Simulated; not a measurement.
# Where V_Na puts its levels in the gap of NaF (Fm-3m)

Charge states of V_Na in NaF (Fm-3m), set against the band edges. Model: a cell of 54 host atoms with 1 Na taken out.

Main program and level: unnamed code; place-levels on HSE06 runs: charge-transition levels and formation energies with image-charge correction and potential alignment at the atomic sites.

In doubt: the hybrid run may have settled on a false gap or state (in some of the runs), so the values of those runs are not to be relied on.

### Step 1. The starting structure

The cell holds 53 atoms: 26 Na and 27 F. Cell: a = 9.816 Å, b = 9.816 Å, c = 9.816 Å, α = 60.0°, β = 60.0°, γ = 60.0°. It derives from NaF (space group Fm-3m). Nearest the centre at fractional (0.667, 0.667, 0.333): F32 at 2.31 Å, F44 at 2.31 Å, F28 at 2.31 Å, F46 at 2.31 Å, F34 at 2.31 Å, F50 at 2.31 Å, Na45 at 3.27 Å, Na52 at 3.27 Å.

Coordinates:

```xyz
53
Lattice="0.0000 6.9412 6.9412 6.9412 0.0000 6.9412 6.9412 6.9412 0.0000" Properties=species:S:1:pos:R:3 pbc="T T T"
Na    0.0000    0.0000    0.0000
F     2.3137    2.3137    2.3137
Na    2.3137    2.3137    0.0000
F     4.6275    4.6275    2.3137
Na    4.6275    4.6275    0.0000
F     6.9412    6.9412    2.3137
Na    2.3137    0.0000    2.3137
F     4.6275    2.3137    4.6275
Na    4.6275    2.3137    2.3137
F     6.9412    4.6275    4.6275
Na    6.9412    4.6275    2.3137
F     9.2550    6.9412    4.6275
Na    4.6275    0.0000    4.6275
F     6.9412    2.3137    6.9412
Na    6.9412    2.3137    4.6275
F     9.2550    4.6275    6.9412
Na    9.2550    4.6275    4.6275
F    11.5687    6.9412    6.9412
Na    0.0000    2.3137    2.3137
F     2.3137    4.6275    4.6275
Na    2.3137    4.6275    2.3137
F     4.6275    6.9412    4.6275
Na    4.6275    6.9412    2.3137
F     6.9412    9.2550    4.6275
Na    2.3137    2.3137    4.6275
F     4.6275    4.6275    6.9412
Na    4.6275    4.6275    4.6275
F     6.9412    6.9412    6.9412
Na    6.9412    6.9412    4.6275
F     9.2550    9.2550    6.9412
Na    4.6275    2.3137    6.9412
F     6.9412    4.6275    9.2550
Na    6.9412    4.6275    6.9412
F     9.2550    6.9412    9.2550
Na    9.2550    6.9412    6.9412
F    11.5687    9.2550    9.2550
Na    0.0000    4.6275    4.6275
F     2.3137    6.9412    6.9412
Na    2.3137    6.9412    4.6275
F     4.6275    9.2550    6.9412
Na    4.6275    9.2550    4.6275
F     6.9412   11.5687    6.9412
Na    2.3137    4.6275    6.9412
F     4.6275    6.9412    9.2550
Na    4.6275    6.9412    6.9412
F     6.9412    9.2550    9.2550
Na    6.9412    9.2550    6.9412
F     9.2550   11.5687    9.2550
Na    4.6275    4.6275    9.2550
F     6.9412    6.9412   11.5687
F     9.2550    9.2550   11.5687
Na    9.2550    9.2550    9.2550
F    11.5687   11.5687   11.5687
```

Screening for the image-charge correction: ε∞ = 1.90, ε0 = 5.29, computed on the host (DFPT, PBEsol).

The cell's shortest repeat is 9.8 Å.

### Step 2. Charge states

Levels follow from differences of total energies between charge states, each relaxed by itself.

Random displacements of about 0.05 Å break the site symmetry at the start, so that the relaxation can reach a distorted minimum if there is one. Forces are taken at one point at (¼, ¼, ¼). The cell holds 1 electron more than the neutral one, with a uniform background that keeps it neutral on the whole.

One of the inputs; charge, spin and start change from state to state.

Contents of qm1.relax/input.yaml:

```yaml
crystal:
  lattice:
    - [0.0, 2.31374787, 2.31374787]
    - [2.31374787, 0.0, 2.31374787]
    - [2.31374787, 2.31374787, 0.0]
  atoms:
    - { symbol: Na, position: [0.0, 0.0, 0.0] }
    - { symbol: F, position: [0.5, 0.5, 0.5] }
  supercell: [3, 3, 3]
  defects: [{ vacancy: 50 }]
total_charge: -1
basis:
  ecutwfc: 420
  xc_grid: 2
hamiltonian:
  xc: pbesol
kpoints:
  mp_grid: { grid: [1, 1, 1], shift: [0.25, 0.25, 0.25] }
scf:
  occupations: { method: fixed }
  max_iter: 100
output:
  forces: true
  charged_corrections:
    epsilon: 1.9
    static_epsilon: 5.29
    defect_position: [0.666667, 0.666667, 0.333333]
relax:
  f_tol: 0.02
  max_steps: 60
  random_displacement: { amplitude: 0.05, seed: 9083 }
checkpoint:
  write: "../qm1.relax.run"
  compress: false
  write_wavefunctions: true
  write_every: 100000
```

Launch:

```sh
$ dft run input.yaml --threads 32 --pin off --max-ram 84787MiB --backend cuda --events-out ev --progress --plain --runs-dir out --max-vram 78GiB
```

Exact exchange opens the gap and lessens the self-interaction that spreads bound carriers; this run is a single point that starts from the saved hybrid relaxation.

The run of this state that the levels use, under HSE06:

Contents of qm1.hybq/input.yaml:

```yaml
crystal:
  checkpoint: "../qm1.hrelax.run"
  host: checkpoint
total_charge: -1
basis:
  ecutwfc: 420
  xc_grid: 2
hamiltonian:
  xc: hse06
kpoints:
  mp_grid: { grid: [1, 1, 1], shift: [0.25, 0.25, 0.25] }
scf:
  occupations: { method: fermi_dirac, width: 0.01 }
  max_iter: 100
output:
  forces: true
  charged_corrections:
    epsilon: 1.9
    static_epsilon: 5.29
    defect_position: [0.666667, 0.666667, 0.333333]
  eigenvalues: true
checkpoint:
  read: "../qm1.hrelax.run"
  write: "../qm1.hybq.run"
  compress: false
  write_wavefunctions: false
  write_every: 100000
```

Relaxations under PBEsol at one point at (¼, ¼, ¼); times on 1 × NVIDIA GB200 with 32 threads of Arm Neoverse V2, shared host:

| charge | moment (μB) | occupations | outcome | steps | largest displacement against the far atoms (Å) | time |
| --- | --- | --- | --- | --- | --- | --- |
| −1 | 0 | fixed | converged | 4 | 0.15 | 2.6 s |
| 0 | 1 | fixed | not converged | - | - | 4.2 s |
| 0 | 1 | fermi-dirac | converged | 4 | 0.15 | 5.1 s |
| +1 | 0 | fixed | not converged | - | - | 2.6 s |
| +1 | 0 | fermi-dirac | converged | 4 | 0.15 | 4.4 s |
| +1 | 2 | fixed | converged | 4 | 0.15 | 6.3 s |

Relaxations under HSE06 at the zone centre alone; times on 1 × NVIDIA GB200 with 32 threads of Arm Neoverse V2, shared host:

| charge | moment (μB) | occupations | outcome | steps | largest displacement against the far atoms (Å) | time |
| --- | --- | --- | --- | --- | --- | --- |
| −1 | 0 | fixed | converged | 1 | 0.15 | 3.2 s |
| 0 | 1 | fermi-dirac | converged | 4 | 0.14 | 44 s |
| +1 | 0 | fermi-dirac | converged | 2 | 0.15 | 26 s |
| +1 | 2 | fixed | converged | 6 | 0.11 | 2.6 min |

Single points under HSE06 at one point at (¼, ¼, ¼); times on 1 × NVIDIA GB200 with 32 threads of Arm Neoverse V2, shared host:

| charge | moment (μB) | occupations | outcome | time |
| --- | --- | --- | --- | --- |
| −1 | 0 | fermi-dirac | converged | 5.8 s |
| 0 | 1 | fermi-dirac | converged | 71 s |
| +1 | 0 | fermi-dirac | converged | 27 s |
| +1 | 2 | fermi-dirac | converged | 2.1 min |

Distances (Å) from the ideal centre to the nearest atoms after relaxation with HSE06:

| charge | moment (μB) | 1. | 2. | 3. | 4. | 5. | 6. |
| --- | --- | --- | --- | --- | --- | --- | --- |
| −1 | 0 | F 2.47 | F 2.47 | F 2.47 | F 2.47 | F 2.47 | F 2.47 |
| 0 | 1 | F 2.43 | F 2.43 | F 2.43 | F 2.44 | F 2.45 | F 2.45 |
| +1 | 0 | F 2.46 | F 2.46 | F 2.46 | F 2.46 | F 2.47 | F 2.47 |
| +1 | 2 | F 2.36 | F 2.36 | F 2.41 | F 2.42 | F 2.42 | F 2.43 |

### Step 3. Levels against the band edges, HSE06, the zone centre alone

Exact exchange opens the gap and lessens the self-interaction that spreads bound carriers; this run is a single point that starts from the saved hybrid relaxation.

qm1.hyb/input.yaml, as its differences from qm1.hybq/input.yaml of step 2:

```diff
@@ -10,3 +10,3 @@
 kpoints:
-  mp_grid: { grid: [1, 1, 1], shift: [0.25, 0.25, 0.25] }
+  mp_grid: { grid: [1, 1, 1] }
 scf:
@@ -21,5 +21,6 @@
   eigenvalues: true
+  eigenstates: { localisation: true }
 checkpoint:
   read: "../qm1.hrelax.run"
-  write: "../qm1.hybq.run"
+  write: "../qm1.hyb.run"
   compress: false
```

Run time: 3.6 s. Hardware: 1 × NVIDIA GB200 with 32 threads of Arm Neoverse V2, shared host; peak memory 1.4 GiB; 11 s of CPU time.

Contents of levels.hyb.yaml:

```yaml
host:
  run: host.hyb.run
states: [qm1.hyb.run, q0_M1.hyb.run, qp1.hyb.run, qp1_M2.hyb.run]
geometry_from:
  qm1.hyb.run: qm1.hrelax.run
  q0_M1.hyb.run: q0_M1.hrelax.run
  qp1.hyb.run: qp1.hrelax.run
  qp1_M2.hyb.run: qp1_M2.hrelax.run
chemical_potentials:
  Na:
    energy: -1486.539577
    dataset: "<sha256 of the dataset>"
```

Launch:

```sh
$ dft place-levels levels.hyb.yaml -- --threads 32 --pin off --max-ram 84787MiB
```

Numbers of over 12 decimals in the logs are rounded to 6 here.

Log:

```text
(+1/0) 0.090 eV above the valence edge, 8.419 eV under the conduction edge
(0/-1) 0.749 eV above the valence edge, 7.760 eV under the conduction edge
formation energy of charge +1: +7.372 eV with the Fermi level at the valence edge
formation energy of charge 0: +7.462 eV with the Fermi level at the valence edge
formation energy of charge -1: +8.211 eV with the Fermi level at the valence edge
  edges by hse06, gap 8.509 eV; the host is sampled to repeats of 9.82 Å
[... the lines on each state left out ...]
```

Elapsed: 0.21 s, on 32 threads.

Under HSE06 the gap is 8.51 eV, (+1/0) 0.09, (0/−1) 0.75 eV.

### Step 4. Levels against the band edges, HSE06, one point at (¼, ¼, ¼)

A charged cell interacts with its images and the background, and its potential has another zero than the host's. place-levels removes the first by a point-charge model, screened by the static dielectric constant since the ions have relaxed around the charge, and the second by comparing potentials at atoms far from the defect.

The host is a run of the defect-free crystal in the same cutoffs, grids and k-points, so that basis and sampling errors cancel in part in the differences. The host is run in a cell of 2 atoms on a matching mesh. Its band edges are searched through the zone by a band path, so the gap is smaller than, or equal to, that on the mesh. Chemical potentials are energies per atom of Na (bcc), run with the same functional and cutoff.

Contents of levels.hybq.yaml:

```yaml
host:
  run: host.hybq.run
states: [qm1.hybq.run, q0_M1.hybq.run, qp1.hybq.run, qp1_M2.hybq.run]
geometry_from:
  qm1.hybq.run: qm1.hrelax.run
  q0_M1.hybq.run: q0_M1.hrelax.run
  qp1.hybq.run: qp1.hrelax.run
  qp1_M2.hybq.run: qp1_M2.hrelax.run
chemical_potentials:
  Na:
    energy: -1486.539577
    dataset: "<sha256 of the dataset>"
```

Launch:

```sh
$ dft place-levels levels.hybq.yaml -- --threads 32 --pin off --max-ram 84787MiB
```

Log:

```text
[... repeated set-up lines and file paths are left out, and long positions are rounded to six places ...]
(+1/0) 0.083 eV above the valence edge, 8.421 eV under the conduction edge
(0/-1) 0.738 eV above the valence edge, 7.766 eV under the conduction edge
formation energy of charge +1: +7.390 eV with the Fermi level at the valence edge
formation energy of charge 0: +7.474 eV with the Fermi level at the valence edge
formation energy of charge -1: +8.212 eV with the Fermi level at the valence edge
  edges by hse06, gap 8.504 eV; the host is sampled to repeats of 9.82 Å
  the defect's cells are sampled to repeats of 9.82 Å, like sampling
  charge +1: -60536.1507 eV with its correction of +0.085 eV, at epsilon 5.29, aligned at sites: -0.3641 eV, mean over 21 atomic sites at or beyond 4.91 Å from the defect at [0.6667, 0.6667, 0.3333], with -0.000000 for the charge's moments and without [...]
  charge 0: +0.000 eV for its dipole among its images, +0.000 omitted
  charge -1: -60536.5925 eV with its correction of +0.630 eV, at epsilon 5.29, aligned at sites: -0.1802 eV, mean over 21 atomic sites at or beyond 4.91 Å from the defect at [0.6667, 0.6667, 0.3333], with +0.000000 for the charge's moments and without [...]
  charge +1: states[2] (qp1.hybq.run) stands 0.287 eV higher, with a moment of 0.00 μB against 2.00
  of the host: a hybrid's levels can ripple along a path where its exchange mesh is coarse, and an extremum then takes the crest, of which none of its warnings tells: converge the edges in the exchange mesh (kpoints.mp_grid)
  of states[3] (qp1_M2.hybq.run): how wide its charge is, is not read beside other atoms or cores, and a band state would take no correction. [...]
  of states[1] (q0_M1.hybq.run): its alignment with the host at atomic sites is doubtful: the cell is too small to show whether the defect's potential has decayed: take a larger one; frontier_gap_under_zero_transfer_term_shift; gap_may_close_across_zone; [...]
  of states[0] (qm1.hybq.run): how wide its charge is, is not read beside other atoms or cores, and a band state would take no correction. [...]
  of states[2] (qp1.hybq.run): how wide its charge is, is not read beside other atoms or cores, and a band state would take no correction. [...]
```

Elapsed: 0.21 s, on 32 threads.

Under HSE06 the gap is 8.50 eV, (+1/0) 0.08, (0/−1) 0.74 eV; the stage before (HSE06, at other k-points) gave a gap of 8.51 eV and levels within 0.01 eV of these.

Levels between the charges placed, in eV above the valence top:

|  | gap (eV) | (+1/0) | (0/−1) |
| --- | --- | --- | --- |
| HSE06 | 8.50 | 0.08 | 0.74 |

Corrections by state:

| charge | moment (μB) | image terms and alignment (eV) | band filling (eV) | ε used | over the lowest of its charge, as the program ranks them, band filling apart (eV) |
| --- | --- | --- | --- | --- | --- |
| +1 | 2.0 | 0.085 | - | 5.29 | 0.000 |
| 0 | 1.0 | 0.000 | - | - | 0.000 |
| −1 | 0.0 | 0.630 | - | 5.29 | 0.000 |
| +1 | 0.0 | -0.105 | - | 5.29 | 0.287 |

From the program's caveats on the states, each cut to its opening words:

- charge +1 (2 μB), −1, +1: how wide its charge is, is not read beside other atoms or cores, and a band state would take no correction
- charge +1 (2 μB), 0 (1 μB), −1, +1: its alignment with the host at atomic sites is doubtful: the cell is too small to show whether the defect's potential has decayed: take a larger one
- charge +1 (2 μB), 0 (1 μB), +1: flagged: gap may close across zone
- charge +1 (2 μB), 0 (1 μB): flagged: stability check not made
- charge 0 (1 μB), +1: flagged: frontier gap under zero transfer term shift
- charge +1: its solution was reached by way of a converged one of higher free energy, in the state of a single point ahead of it or from where its search with frozen cores [...]

Chemical potentials of the elements' reference phases, run alike. Formation energies (elemental references), with the Fermi level at the valence top and at the conduction bottom (gap 8.50 eV):

| charge | at valence top (eV) | at conduction bottom (eV) | correction included (eV) |
| --- | --- | --- | --- |
| +1 | 7.39 | 15.89 | 0.09 |
| 0 | 7.47 | 7.47 | 0.00 |
| −1 | 8.21 | -0.29 | 0.63 |

| Fermi level (eV) | lowest formation energy (eV) |
| --- | --- |
| 0.00 | 7.39 |
| 0.77 | 7.44 |
| 1.54 | 6.67 |
| 2.32 | 5.89 |
| 3.09 | 5.12 |
| 3.86 | 4.35 |
| 4.64 | 3.57 |
| 5.41 | 2.80 |
| 6.19 | 2.03 |
| 6.96 | 1.25 |
| 7.73 | 0.48 |
| 8.50 | -0.29 |

### Step 5. Placing the levels, PBE0 form with 0.526 exact exchange

PBE0 form with 0.526 exact exchange on the same structure is run to see how far the result rests on the functional.

qm1.hyb2/input.yaml, as its differences from qm1.hyb/input.yaml of step 3:

```diff
@@ -8,3 +8,3 @@
 hamiltonian:
-  xc: hse06
+  xc: { preset: pbe0, exx: 0.526 }
 kpoints:
@@ -21,6 +21,5 @@
   eigenvalues: true
-  eigenstates: { localisation: true }
 checkpoint:
   read: "../qm1.hrelax.run"
-  write: "../qm1.hyb.run"
+  write: "../qm1.hyb2.run"
   compress: false
```

Elapsed: 4.1 s, on 1 × NVIDIA GB200 with 32 threads; peak memory 1.5 GiB.

Contents of levels.hyb2.yaml:

```yaml
host:
  run: host.hyb2.run
states: [qm1.hyb2.run, q0_M1.hyb2.run, qp1.hyb2.run, qp1_M2.hyb2.run]
geometry_from:
  qm1.hyb2.run: qm1.hrelax.run
  q0_M1.hyb2.run: q0_M1.hrelax.run
  qp1.hyb2.run: qp1.hrelax.run
  qp1_M2.hyb2.run: qp1_M2.hrelax.run
```

Launch:

```sh
$ dft place-levels levels.hyb2.yaml -- --threads 32 --pin off --max-ram 84787MiB
```

Log:

```text
(+1/0) 2.565 eV above the valence edge, 10.068 eV under the conduction edge; not on the lower envelope
(0/-1) 2.203 eV above the valence edge, 10.430 eV under the conduction edge; not on the lower envelope
[...]
edges by {"exchange":"pbe","correlation":"pbe","exx":{"coeff":0.526,"omega":null}}, gap 12.633 eV; the host is sampled to repeats of 9.82 Å
[... the lines on each state left out ...]
```

Run time: 0.21 s. Hardware: 32 threads.

Under PBE0 form with 0.526 exact exchange the gap is 12.63 eV, (+1/0) 2.56, (0/−1) 2.20 eV; the steps are inverted, so the lowest state changes at (+1/−1) 2.38 eV; the stage before (HSE06, at other k-points) gave a gap of 8.50 eV and levels within 2.48 eV of these.

### Step 6. Cost and result

Levels between neighbouring charges, in eV above each run's own valence top:

|  | gap (eV) | (+1/0) | (0/−1) | GPU time a state at this stage (restarts are quicker than cold starts) |
| --- | --- | --- | --- | --- |
| HSE06, zone centre alone | 8.51 | 0.09 | 0.75 | 33 s |
| HSE06, (¼, ¼, ¼) | 8.50 | 0.08 | 0.74 | 57 s |
| PBE0 form with 0.526 exact exchange on HSE06 structures, zone centre alone | 12.63 | 2.56 | 2.20 | 32 s |

### Step 7. Outcome

```json
{"gap of the host": "8.50 eV (HSE06)", "level (plus 1/0)": "0.08 eV above the valence top", "level (0/minus 1)": "0.74 eV above the valence top", "lowest of the charges placed, just above the valence top (0.02 eV)": "+1", "lowest of the charges placed, just below the conduction bottom (0.02 eV)": "−1", "lowest formation energy at mid-gap of the charges run, elemental references": "3.96 eV"}
```

In words: Of the charges placed (−1, 0 and +1), the lowest changes at 0.08 eV (+1/0) and 0.74 eV (0/−1) above the valence top, in a gap of 8.50 eV. (+1/0) lies nearer to a band edge than the share of the finite-size correction in it (0.09 eV), and that correction holds for a localised charge alone. (+1/0) lies 0.08 eV from a band edge, less than the doubt on such levels. Charges above +1 and below −1 were not placed, so these runs say nothing of levels that involve them. States placed: +1 at 2 μB and 0 μB; 0 at 1 μB; −1 at 0 μB. Other spin states or structures, where not listed, weren't placed. The program doubts the alignment of potentials for at least one state, a sign that the cell is small. Keep in mind: one k-point off the zone centre stands for the whole zone; where a gas molecule sets a chemical potential or the host's formation energy, its binding is uncorrected.

[Logs are printed without paths, hosts, clocks, repeated set-up lines and the standing remarks that a program may print on its own settings, such as how far it seeks lower states.]

[Hosts, paths, dates, database ids (printed as entryN), source tags and the programs' standing remarks are cut or masked in the printed files.]

[Where a table of states has a column of steps, it counts the stored structures, which are thinned; the runs took as many ionic steps or more.]

[A defect's name tells the site on which it was built; relaxed atoms can leave that site.]

[For some hosts the program warned that the k-mesh of the response run may be too coarse for force constants and the static dielectric constant; such warnings are not shown here.]
